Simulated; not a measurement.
# Angle-resolved view of monolayer SrBi3Cl3O4, part 2 of 3

How far below the vacuum do the levels of monolayer SrBi3Cl3O4 lie, and where along the normal do they sit?

DFT, PBEsol, plane-wave PAW, default files, scalar-relativistic (the session's first sound run).

So far, ionisation potential, upper face (eV): step 3 (relaxing the atoms) 6.89.

## Step 4: Layer-resolved bands, DOS and potential

The main run: bands along the zone's path, the projected DOS and the planar potential.

The input, input.yaml:

```yaml
crystal:
  lattice:
    - [3.977408, 0.0, 0.0]
    - [0.0, 3.977408, 0.0]
    - [0.0, 0.0, 26.3164307041]
  atoms:
    - { symbol: Cl, position: [0.0, 0.0, 0.6978961425] }
    - { symbol: Bi, position: [0.5, 0.5, 0.6488751523] }
    - { symbol: O, position: [0.5, 0.0, 0.6027927238] }
    - { symbol: O, position: [0.0, 0.5, 0.6027927238] }
    - { symbol: Bi, position: [0.0, 0.0, 0.5566914436] }
    - { symbol: Cl, position: [0.5, 0.5, 0.509830153] }
    - { symbol: Cl, position: [0.0, 0.0, 0.4340889793] }
    - { symbol: Sr, position: [0.5, 0.5, 0.3934769809] }
    - { symbol: O, position: [0.0, 0.5, 0.3348940399] }
    - { symbol: O, position: [0.5, 0.0, 0.3348940399] }
    - { symbol: Bi, position: [0.0, 0.0, 0.300509913] }
kpoints:
  mp_grid: { grid: [10, 10, 1] }
scf:
  occupations: { method: fermi_dirac, width: 0.05 }
  n_extra_bands: 13
hamiltonian:
  xc: pbesol
  pseudopotentials: { kind: paw }
output:
  forces: true
  write_potential: true
  volumetric_format: []
  efg: { contact_densities: true }
  dos:
    projected: true
    de: 0.05
    e_range: [-30, 12]
    method: { smearing: { sigma: 0.15, scheme: gaussian } }
  eigenstates:
    kpoints:
      - [0.5, 0.5, 0.0]
      - [0.46428571, 0.46428571, 0.0]
      - [0.42857143, 0.42857143, 0.0]
      - [0.39285714, 0.39285714, 0.0]
      - [0.35714286, 0.35714286, 0.0]
      - [0.32142857, 0.32142857, 0.0]
      # [... 26 more points ...]
      - [0.5, 0.4, 0.0]
      - [0.5, 0.45, 0.0]
    e_range: [-8.0, 4.0]
    unfold:
      supercell_matrix: [[1, 0, 0], [0, 1, 0], [0, 0, 1]]
      layers:
        axis: 3
        edges: [0.148514, 0.378537, 0.42714, 0.571266, 0.625833, 0.849891]
efield:
  axis: 3
  dipole_correction: true
```

The run is started by

```console
> dft run input.yaml --threads 4 --pin off --max-ram 12288MiB --backend cpu --events-out ev --progress --plain --runs-dir out
```

Numbers of over 12 decimals in the logs are rounded to 6 here.

The program printed:

```text
[...]
Sr, Bi: output.efg is read without spin–orbit coupling, which moves field gradients at and beside such atoms by some per cent and up to a factor of two; PAW files take it under magnetization.noncollinear and magnetization.spin_orbit
[...]
Crystal: 11 atoms, lattice volume = 416.320 Å³
Basis set: ecut = 420 eV, 8135 PW (Γ), exchange–correlation on 54×54×360 points (8 copies of the dense FFT grid, shifted against one another)
Bands: 63, of which v1, the nominal top of the filled ones, is band 50 counted from 1 (49 counted from 0)
Symmetry: 8 space group operations
[...]
k-points: 21 of 100
[...]
SCF iter   1: F=—  HF=-45651.382457 eV  |F-HF|=—  |Δ(HF+E_count)|=         —  Δρ=7.74e-3  dr2=2.47e-1  ethr=1.77e-3  p=-0.221 e·Å  D=-9.61e-2 V/Å  ΔV_dip=2.53 eV  dr2_dipole=1.96e-3  V_vac-E_F(+/−)=6.42/3.89 eV  ⟨swp⟩=11.0  Hψ=7405  notcnv=0  defer=25
[...]
SCF iter   9: F=-45651.329013 eV  HF=-45651.329013 eV  |F-HF|=6.19e-8  |Δ(HF+E_count)|=   2.16e-7  Δρ=3.12e-6  dr2=3.16e-8  ethr=1.00e-10  p=-0.250 e·Å  D=-1.09e-1 V/Å  ΔV_dip=2.86 eV  dr2_dipole=5.18e-12  V_vac-E_F(+/−)=6.29/3.42 eV  ⟨swp⟩=20.9  Hψ=13133  notcnv=0
SCF 1 converged in 9 iterations: F = -45651.329013 eV  dr2 = 3.16e-8
[...]
efield: sawtooth ramp at fractional position 0.9492 (kept from the solve that this one continues, or follows in the run), width 0.1000; the density the first Hamiltonian is built on has a dipole p = -0.250 e·Å; the dipole correction subtracts the counter field D = -1.09e-1 V/Å, which shifts the + side's vacuum level by +2.86 eV against the − side's; the planar-averaged density in the ramp window peaks in size at 1.8e-6 e/Å³
[...]
SCF converged after 9 iterations
Free energy (F): -45651.329013 eV
[...]
Internal energy: -45651.329012 eV  (E = F + TS)
E sigma→0 (E₀):  -45651.329012 eV
Entropy (-TS):   -0.000000 eV (-0.000 meV/atom)
Fermi energy:    1.735288 eV
Dipole field:    D = -0.108739 V/Å  (p = -0.250179 e·Å, saw-weighted, corrected)
Work function:   Φ+ = 6.2860 eV   Φ− = 3.4244 eV
[...]
--- Forces (eV/Å), atoms counted from 1 ---
  atom   1  Cl    -0.00000000     0.00000000     0.05759790
  atom   2  Bi     0.00000000     0.00000000     0.09196388
  atom   3  O      0.00000000     0.00000000     0.01029760
  atom   4  O     -0.00000000     0.00000000     0.01029760
  atom   5  Bi     0.00000000     0.00000000     0.03403104
  atom   6  Cl     0.00000000     0.00000000    -0.00057826
  atom   7  Cl     0.00000000     0.00000000    -0.01565581
  atom   8  Sr    -0.00000000     0.00000000    -0.06324825
  atom   9  O      0.00000000     0.00000000    -0.01364787
  atom  10  O      0.00000000     0.00000000    -0.01364787
  atom  11  Bi    -0.00000000     0.00000000    -0.09734613
  max |Σ_I F_I| component: 6.38e-5 eV/Å
--- PAW observables at the nuclei: V_zz in 10²¹ V/m², potentials from the cell's mean, atoms counted from 1 ---
  atom   1  Cl V_zz =    -6.001192   η = 0.0000   by run symmetry: allowed
            electrostatic potential = -1772.252509 V   contact ρ = 24018.623501 e/Å³
  atom   2  Bi V_zz =    -6.878100   η = 0.0000   by run symmetry: allowed
            electrostatic potential = -17820.189392 V   contact ρ = 17884327.646261 e/Å³
  atom   3  O  V_zz =    -1.700382   η = 0.3546   by run symmetry: allowed
            electrostatic potential = -616.651013 V   contact ρ = 2145.826337 e/Å³
  atom   4  O  V_zz =    -1.700382   η = 0.3546   by run symmetry: allowed
            electrostatic potential = -616.651013 V   contact ρ = 2145.826337 e/Å³
  atom   5  Bi V_zz =    -7.343079   η = 0.0000   by run symmetry: allowed
            electrostatic potential = -17820.236483 V   contact ρ = 17884359.977480 e/Å³
  atom   6  Cl V_zz =    -3.264163   η = 0.0000   by run symmetry: allowed
            electrostatic potential = -1771.944580 V   contact ρ = 24018.378317 e/Å³
  atom   7  Cl V_zz =    +0.508677   η = 0.0000   by run symmetry: allowed
            electrostatic potential = -1772.332823 V   contact ρ = 24016.806476 e/Å³
  atom   8  Sr V_zz =    -1.477001   η = 0.0000   by run symmetry: allowed
            electrostatic potential = -5504.526967 V   contact ρ = 400381.613348 e/Å³
  atom   9  O  V_zz =    +9.897166   η = 0.6150   by run symmetry: allowed
            electrostatic potential = -617.601656 V   contact ρ = 2145.022522 e/Å³
  atom  10  O  V_zz =    +9.897166   η = 0.6150   by run symmetry: allowed
            electrostatic potential = -617.601656 V   contact ρ = 2145.022522 e/Å³
  atom  11  Bi V_zz =   -17.845109   η = 0.0000   by run symmetry: allowed
            electrostatic potential = -17820.598686 V   contact ρ = 17883875.141207 e/Å³
--- Band table (eV; the first three rows and the last of 21) ---
  k-point 0: bands = [... 46 lower, 0.2446, 0.4369, 0.4369, 0.7504, 2.3052, 3.0722, 3.7836, 5.2658, ... 9 higher]
  k-point 1: bands = [... 46 lower, 0.2728, 0.3838, 0.3937, 0.8087, 2.5351, 3.3705, 3.9968, 5.3353, ... 9 higher]
  k-point 2: bands = [... 46 lower, 0.2352, 0.2616, 0.3458, 0.8372, 3.1717, 4.0736, 4.5343, 5.3760, ... 9 higher]
  k-point 20: bands = [... 46 lower, -0.1745, 0.1620, 0.2642, 1.1323, 4.9497, 4.9497, 5.1550, 5.1550, ... 9 higher]
```

It took 31 s on 4 threads of Intel Xeon Platinum 8488C (Sapphire Rapids), shared host; peak memory 1.4 GiB.

This step gave:

```yaml
free_energy: -45651.3290 eV
fermi_energy: 1.735 eV
zero_of_energy: valence-band maximum
share_of_occupied_states_in_no_projected_shell: 0.0059 of the occupied states in the window
```

A(k,E), total over k along the path and E. Zero: valence-band maximum.

Ten even steps from '_' (0.1 eV⁻¹) to '@' (8.1 eV⁻¹), each cell a mean:
```
====--::::..--::::--..______________..::==--====----==================
______........::::::::..__________..::....::..............____________
________________..........................____________________________
__________________....__..........__..________________________________
______________________..............__________________________________
________________________..........____________________________________
______________________________________________________________________
........________________________________________________________......
........::::::--------------------::::::::::--------::::::::::::......
==========++++++++******************########********######++==========
@@@@@@@@@@@@@@@@@@%%%%%%%%@@@@%%%%%%%%%%%%%%@@@@@@@@%%####%%@@@@@@@@@@
==++******##########%%%%%%@@@@@@%%##********++====++++**##%%##****++==
%%##**####**++====++++************####++--------::::--==******++**##%%
--++**++========--::------::::::------==****++====++++++====++****++--
++++====--::::::--==--..............::::::--==********++++====----++++
::::::::::--==++--::::::::........::::--==++++++++==--::::::--------::
____....::----::----::::::::::::::::::::::----------::..______________
------::....____....::::::::::::--------::....______::------::--------
____..............................________________________......______
______________________________________________________________________
______________________________________________________________________
______________________________________________________________________
```
Columns: k along the path (Å⁻¹) from 0 to 2.70; rows upwards: E (eV) from -7.10 to 3.88.

A(k,E), top over k along the path and E. Zero: valence-band maximum.

Ten even steps from '0' (0.01 eV⁻¹) to '9' (2.30 eV⁻¹), each cell a mean:
```
44310001231000000002322233344444444
00012211222100000122000000000000000
00000011001211011210000000000000000
00000000000022122000000000000000000
00000000000000100000000000000000000
00000000000000000000000000000000000
00000000000000000000000000000000000
00000000000000000000000000000000000
00000000100000000001112222110000000
33333455665333333345666666776433333
66666677668999999999998888766666666
33445655566789998743221111245554433
43343222223333333343211111123343334
12322111111111011123443333321123321
65332211121000000001112223333322256
22211123200000000000011111101122322
00012210010000000000111222100000000
33221000001111111111110000122222333
00111111100000000000000000000011000
00000000000000000000000000000000000
00000000000000000000000000000000000
00000000000000000000000000000000000
```
Columns: k along the path (Å⁻¹) from 0 to 2.70; rows upwards: E (eV) from -7.10 to 3.88.

A(k,E), middle over k along the path and E. Zero: valence-band maximum.

Values in eV⁻¹, 12 rows by 16 columns, each cell a mean:
```
0.53 0.40 0.26 0.32 0.55 0.21 0.05 0.13 0.37 0.31 0.50 0.61 0.59 0.56 0.56 0.55
0.04 0.05 0.15 0.18 0.12 0.29 0.37 0.33 0.12 0.05 0.05 0.05 0.05 0.04 0.04 0.04
0.03 0.03 0.03 0.03 0.04 0.07 0.12 0.08 0.05 0.03 0.03 0.04 0.03 0.03 0.03 0.03
0.04 0.04 0.04 0.05 0.05 0.06 0.07 0.06 0.06 0.06 0.06 0.06 0.05 0.04 0.04 0.04
0.11 0.12 0.17 0.24 0.30 0.34 0.36 0.34 0.31 0.28 0.30 0.30 0.23 0.16 0.12 0.11
1.25 1.36 1.48 1.71 1.61 1.52 1.55 1.52 1.56 1.67 1.77 1.78 1.79 1.55 1.38 1.25
1.53 1.48 1.69 1.55 1.82 2.03 2.05 2.04 1.92 1.70 1.60 1.54 1.47 1.60 1.36 1.53
1.13 1.32 0.98 0.90 1.03 1.11 1.06 1.11 1.15 1.06 0.94 0.97 1.14 1.09 1.31 1.12
0.92 0.67 0.73 0.85 0.42 0.15 0.13 0.14 0.24 0.52 0.67 0.63 0.46 0.67 0.82 0.93
0.73 0.67 0.50 0.27 0.29 0.28 0.25 0.27 0.30 0.30 0.29 0.36 0.50 0.55 0.64 0.73
0.10 0.12 0.14 0.10 0.07 0.06 0.06 0.06 0.05 0.04 0.04 0.04 0.06 0.10 0.11 0.10
0.03 0.03 0.02 0.02 0.02 0.02 0.02 0.02 0.02 0.02 0.02 0.02 0.02 0.02 0.03 0.03
```
Columns: k along the path (Å⁻¹) from 0 to 2.70; rows upwards: E (eV) from -7.10 to 3.88.

A(k,E), bottom over k along the path and E. Zero: valence-band maximum.

Ten even steps from '0' (0.01 eV⁻¹) to '9' (3.62 eV⁻¹), each cell a mean:
```
22233353100000000001345322223333222
00000002100000000000242333221000000
00000000220000000002200000000000000
00000000022000000031000000000000000
00000000001320002310000000000000000
00000000000023332000000000000000000
00000000000000000000000000000000000
33211000000000000000000000000001233
22233445555444444333333333333343222
44433443334566666665432222456544444
22345444445544444444566776432344322
12322344433222122233432112234433321
98665421111000000001113222332234579
56533343100000000000112344334445665
00132112331000000001112333322332100
00001221123433333345665433332210000
00000012333445555432110000000000000
00000000000000000000000000000000000
00000000000000000000000000000000000
00000000000000000000000000000000000
00000000000000000000000000000000000
00000000000000000000000000000000000
```
Columns: k along the path (Å⁻¹) from 0 to 2.70; rows upwards: E (eV) from -7.10 to 3.88.

Peaks of A(k,E) at the labelled points: for each region the eleven nearest the zero at most, each over 6 % of that point's highest, and the highest may be left out; weight and spread sum the levels within three half widths or 0.3 eV, so near peaks share levels. Peaks of the spectral function, the first 40 of 86 rows:

| point | weight on | E (eV) | A (1/eV) | weight near the peak | rms spread of levels (eV) |
| --- | --- | --- | --- | --- | --- |
| M | total | -4.94 | 4.418 | 2 | 0 |
| M | total | -3.42 | 6.339 | 4 | 0.128 |
| M | total | -2.46 | 8.615 | 6 | 0.158 |
| M | total | -1.4 | 10.51 | 7 | 0.216 |
| M | total | -0.96 | 5.205 | 5 | 0.214 |
| M | total | 0 | 2.451 | 1 | 0 |
| M | total | 3.86 | 5.905 | 4 | 0.103 |
| M | top | -4.94 | 1.233 | 0.564 | 0 |
| M | top | -3.42 | 2.095 | 1.202 | 0.099 |
| M | top | -2.24 | 1.45 | 0.709 | 0.109 |
| M | top | -1.42 | 2.315 | 1.537 | 0.223 |
| M | top | -0.98 | 1.164 | 0.964 | 0.211 |
| M | top | 3.82 | 1.692 | 0.825 | 0.046 |
| M | middle | -4.94 | 1.715 | 0.782 | 0 |
| M | middle | -3.42 | 2.775 | 1.717 | 0.132 |
| M | middle | -2.24 | 1.919 | 1.001 | 0.134 |
| M | middle | -1.76 | 2.151 | 1.793 | 0.165 |
| M | middle | -1.44 | 2.651 | 1.815 | 0.167 |
| M | middle | 3.82 | 1.587 | 0.773 | 0.047 |
| M | bottom | -2.48 | 5.478 | 3.419 | 0.125 |
| M | bottom | -1.4 | 0.963 | 0.469 | 0.25 |
| M | bottom | -0.88 | 2.478 | 1.125 | 0.032 |
| M | bottom | 0 | 2.199 | 0.986 | 0 |
| Γ | total | -5.1 | 4.437 | 2 | 0 |
| Γ | total | -4.2 | 4.52 | 2 | 0 |
| Γ | total | -3.12 | 2.747 | 1 | 0 |
| Γ | total | -2.44 | 5.866 | 6 | 0.194 |
| Γ | total | -2.04 | 9.525 | 9 | 0.319 |
| Γ | total | -1.58 | 9.71 | 8 | 0.263 |
| Γ | total | -0.72 | 6.147 | 4 | 0.181 |
| Γ | total | 1.18 | 2.352 | 1 | 0 |
| Γ | total | 1.94 | 2.376 | 1 | 0 |
| Γ | total | 2.64 | 2.303 | 1 | 0 |
| Γ | top | -5.1 | 0.647 | 0.298 | 0 |
| Γ | top | -2.44 | 0.849 | 0.744 | 0.19 |
| Γ | top | -2.02 | 1.485 | 2.79 | 0.284 |
| Γ | top | -1.6 | 4.6 | 2.624 | 0.175 |
| Γ | top | -0.9 | 0.941 | 0.575 | 0.206 |
| Γ | top | 1.94 | 0.972 | 0.446 | 0 |
| Γ | top | 2.64 | 0.35 | 0.141 | 0 |

The DOS has structure finer than the step of the table below, so its rows give means over 2 eV, whole bins alone (the curve runs from -24.4 to 6.13 eV). Peaks (eV: height): total -22.2: 66.8, -14.2: 11.4, -1.5: 18.4, 5.2: 8.11; O 2p -5.1: 2.78, -3.9: 3.35, -2.7: 4.33, -1.5: 7.15; Cl 3p -1.5: 10.3; Bi 6s -10.0: 3.50, -0.9: 0.904; Bi 6p -3.9: 1.58, 3.8: 4.60, 4.2: 4.20, 5.2: 4.31.

* holds the states left over by the projection beside any projected weight of its own. Table of DOS by E, zero at the valence-band maximum; means over each step; 7 of 12 lines; values in states/eV/cell:

| E (eV) | total | O 2p | Cl 3p | Bi 6s | Bi 6p | O 2s | Sr 4d* |
| --- | --- | --- | --- | --- | --- | --- | --- |
| -22 | 15.0 | 0.0342 | 0.00251 | 0.00249 | 0.0113 | 0.123 | 0 |
| -20 | 3.0e-4 | 0 | 0 | 5.9e-5 | 3.4e-5 | 2.0e-4 | 0 |
| -18 | 2.02 | 0.0128 | 0.00454 | 0.190 | 0.233 | 1.43 | 0 |
| -16 | 1.98 | 0.00832 | 0.00234 | 0.0247 | 0.157 | 1.55 | 0 |
| -14 | 5.87 | 0.0485 | 0.0262 | 0.0519 | 0.106 | 0.192 | 0 |
| -12 | 0.133 | 5.9e-4 | 3.3e-4 | 9.3e-4 | 8.2e-4 | 0.00117 | 0 |
| -10 | 2.07 | 0.378 | 0.0453 | 1.49 | 0.00966 | 0.0977 | 0.00319 |
| -8 | 0.934 | 0.111 | 0.0186 | 0.635 | 0.0216 | 0.127 | 0.00222 |
| -6 | 0.682 | 0.371 | 0.0951 | 0.00340 | 0.192 | 0.00130 | 0.00423 |
| -4 | 5.15 | 2.49 | 1.22 | 0.0591 | 1.19 | 0.0590 | 0.0454 |
| -2 | 11.9 | 4.68 | 6.05 | 0.184 | 0.638 | 0.0540 | 0.177 |
| 0 | 3.24 | 1.92 | 0.908 | 0.196 | 0.141 | 0.00312 | 0.0575 |
| 2 | 0.565 | 0.0583 | 0.0210 | 0.0180 | 0.385 | 0.0357 | 0.0381 |
| 4 | 5.51 | 0.785 | 0.274 | 0.0796 | 3.37 | 0.228 | 0.710 |

Sums over each group's atoms; a table of it gives point samples, which can step over narrow peaks. The DOS of the group by E, zero at the valence-band maximum; 7 of 19 lines; values in states/eV:

| E (eV) | other layers: O 2p | layer 3: O 2p | other layers: Cl 3p | middle: Cl 3p | layer 1: Cl 3p | other layers: Bi 6s | other layers: Bi 6p |
| --- | --- | --- | --- | --- | --- | --- | --- |
| -23 | 0 | 0 | 0 | 0 | 0 | 0 | 0 |
| -22 | 0.0679 | 0.0403 | 6.7e-4 | 0.00297 | 0.00232 | 0.00461 | 0.0174 |
| -21 | 0 | 0 | 0 | 0 | 0 | 0 | 0 |
| -20 | 0 | 0 | 0 | 0 | 0 | 0 | 0 |
| -19 | 0 | 3.0e-5 | 1.3e-5 | 8.2e-5 | 6.4e-5 | 0.00337 | 0.00202 |
| -18 | 0.00110 | 0.00796 | 3.3e-4 | 0.00237 | 0.00187 | 0.107 | 0.101 |
| -17 | 0.0206 | 0.00824 | 0.00342 | 0.00146 | 9.5e-4 | 0.183 | 0.316 |
| -16 | 0.00786 | 2.6e-5 | 0.00175 | 1.6e-4 | 0 | 0.00399 | 0.0857 |
| -15 | 0.00194 | 2.0e-4 | 2.6e-4 | 4.6e-4 | 0 | 0.00152 | 0.00403 |
| -14 | 0.0720 | 0.00810 | 0.0451 | 0.00588 | 3.6e-4 | 0.0530 | 0.0922 |
| -13 | 0.0111 | 7.1e-4 | 0.00247 | 0.00312 | 1.6e-4 | 0.0156 | 0.0150 |
| -12 | 0 | 0 | 0 | 0 | 0 | 0 | 0 |
| -11 | 0.00106 | 6.9e-6 | 1.2e-5 | 0 | 0 | 0.00271 | 2.3e-5 |
| -10 | 0.145 | 0.639 | 0.00842 | 0.0547 | 0.0419 | 1.82 | 0.00959 |
| -9 | 0.211 | 0.0810 | 0.00360 | 0.0140 | 0.0126 | 0.948 | 0.0164 |
| -8 | 0.0709 | 0.0225 | 0.00211 | 0.0107 | 0.00897 | 0.525 | 0.0373 |
| -7 | 0 | 0 | 0 | 7.6e-6 | 6.5e-6 | 1.8e-4 | 4.7e-6 |
| -6 | 0 | 0 | 0 | 0 | 0 | 0 | 0 |
| -5 | 0.00173 | 2.43 | 0.0294 | 0.416 | 0.225 | 0.00708 | 0.677 |
| -4 | 1.87 | 1.15 | 0.251 | 0.406 | 0.214 | 0.0652 | 1.16 |
| -3 | 1.32 | 1.52 | 1.41 | 1.09 | 0.495 | 0.0558 | 0.682 |
| -2 | 2.16 | 1.97 | 2.08 | 2.02 | 1.11 | 0.0874 | 0.345 |
| -1 | 3.16 | 2.42 | 1.70 | 1.68 | 3.44 | 0.465 | 0.347 |
| 0 | 0.586 | 0.00527 | 0.0332 | 0.00252 | 0.00128 | 0.0163 | 0.0190 |
| 1 | 6.2e-4 | 5.9e-5 | 4.2e-4 | 0 | 5.4e-5 | 9.3e-4 | 0.0284 |
| 2 | 0.0539 | 0.00546 | 0.00605 | 0.00223 | 0.00178 | 0.0198 | 0.271 |
| 3 | 0.133 | 0.105 | 0.0288 | 0.0486 | 0.0739 | 0.0411 | 0.899 |
| 4 | 0.444 | 0.544 | 0.0377 | 0.113 | 0.149 | 0.0862 | 2.59 |
| 5 | 0.221 | 0.704 | 0.0194 | 0.131 | 0.129 | 0.0470 | 1.97 |
| 6 | 0.237 | 0.561 | 0.00828 | 0.113 | 0.134 | 0.0182 | 1.56 |

Simulated valence spectra by photon energy, shown to 13 eV, since a deeper line would dwarf them at some energies; the 100 % can be that line's tail at the edge; this run's widths, added to any smearing of the DOS itself: Gaussian 0.2 eV, Lorentzian 0.1 eV plus 0.08 an eV of depth. Intensity against binding energy, zero at the valence-band maximum; values in % of the maximum within 13 eV:

| binding energy (eV) | 21.2 eV | 60 eV | 100 eV | 1486.7 eV | 8047.8 eV |
| --- | --- | --- | --- | --- | --- |
| -1.0 | 1.20 | 2.13 | 1.49 | 3.19 | 3.32 |
| -0.5 | 1.95 | 2.91 | 2.22 | 4.00 | 4.01 |
| 0.0 | 5.82 | 6.27 | 5.44 | 7.19 | 7.28 |
| 0.5 | 26.5 | 26.1 | 24.5 | 26.4 | 29.6 |
| 1.0 | 81.7 | 81.0 | 82.4 | 81.6 | 55.8 |
| 1.5 | 99.0 | 99.1 | 99.1 | 95.1 | 41.4 |
| 2.0 | 60.1 | 63.4 | 58.6 | 62.2 | 36.9 |
| 2.5 | 45.9 | 55.1 | 46.1 | 49.7 | 42.5 |
| 3.0 | 37.3 | 44.4 | 36.8 | 43.1 | 43.7 |
| 3.5 | 30.8 | 40.2 | 31.9 | 36.6 | 46.0 |
| 4.0 | 23.9 | 33.6 | 25.3 | 28.8 | 43.2 |
| 4.5 | 19.3 | 32.3 | 22.7 | 22.9 | 33.8 |
| 5.0 | 19.2 | 35.9 | 24.4 | 22.5 | 33.3 |
| 5.5 | 7.61 | 15.1 | 10.0 | 12.2 | 17.5 |
| 6.0 | 2.63 | 6.11 | 3.83 | 8.06 | 11.3 |
| 6.5 | 1.54 | 4.31 | 2.57 | 7.90 | 11.5 |
| 7.0 | 1.21 | 3.90 | 2.31 | 9.21 | 14.8 |
| 7.5 | 1.32 | 4.23 | 2.72 | 13.2 | 24.8 |
| 8.0 | 1.74 | 5.00 | 3.48 | 18.9 | 39.8 |
| 8.5 | 2.25 | 5.95 | 4.25 | 23.7 | 52.8 |
| 9.0 | 2.87 | 7.26 | 5.20 | 28.0 | 64.2 |
| 9.5 | 3.86 | 9.40 | 6.70 | 33.7 | 78.7 |
| 10.0 | 4.61 | 11.2 | 7.80 | 38.1 | 89.5 |
| 10.5 | 2.88 | 8.68 | 5.64 | 29.4 | 61.1 |
| 11.0 | 1.26 | 6.54 | 3.93 | 23.5 | 36.9 |
| 11.5 | - | 6.39 | 3.85 | 25.5 | 32.1 |
| 12.0 | - | 7.35 | 4.80 | 34.1 | 38.0 |
| 12.5 | - | 9.81 | 7.40 | 55.1 | 57.2 |

(Part 2 of 3 ends here.)

[Logs are printed without paths, hosts, clocks, repeated set-up lines and the standing remarks that a program may print on its own settings, such as how far it seeks lower states.]

[Hosts, paths, dates, database ids (printed as entryN), source tags and the programs' standing remarks are cut or masked in the printed files.]

[Maps of the electrostatic potential energy from the program leave out the sawtooth potential of an applied field or a dipole correction, so their vacuum need not be flat; work functions include it.]
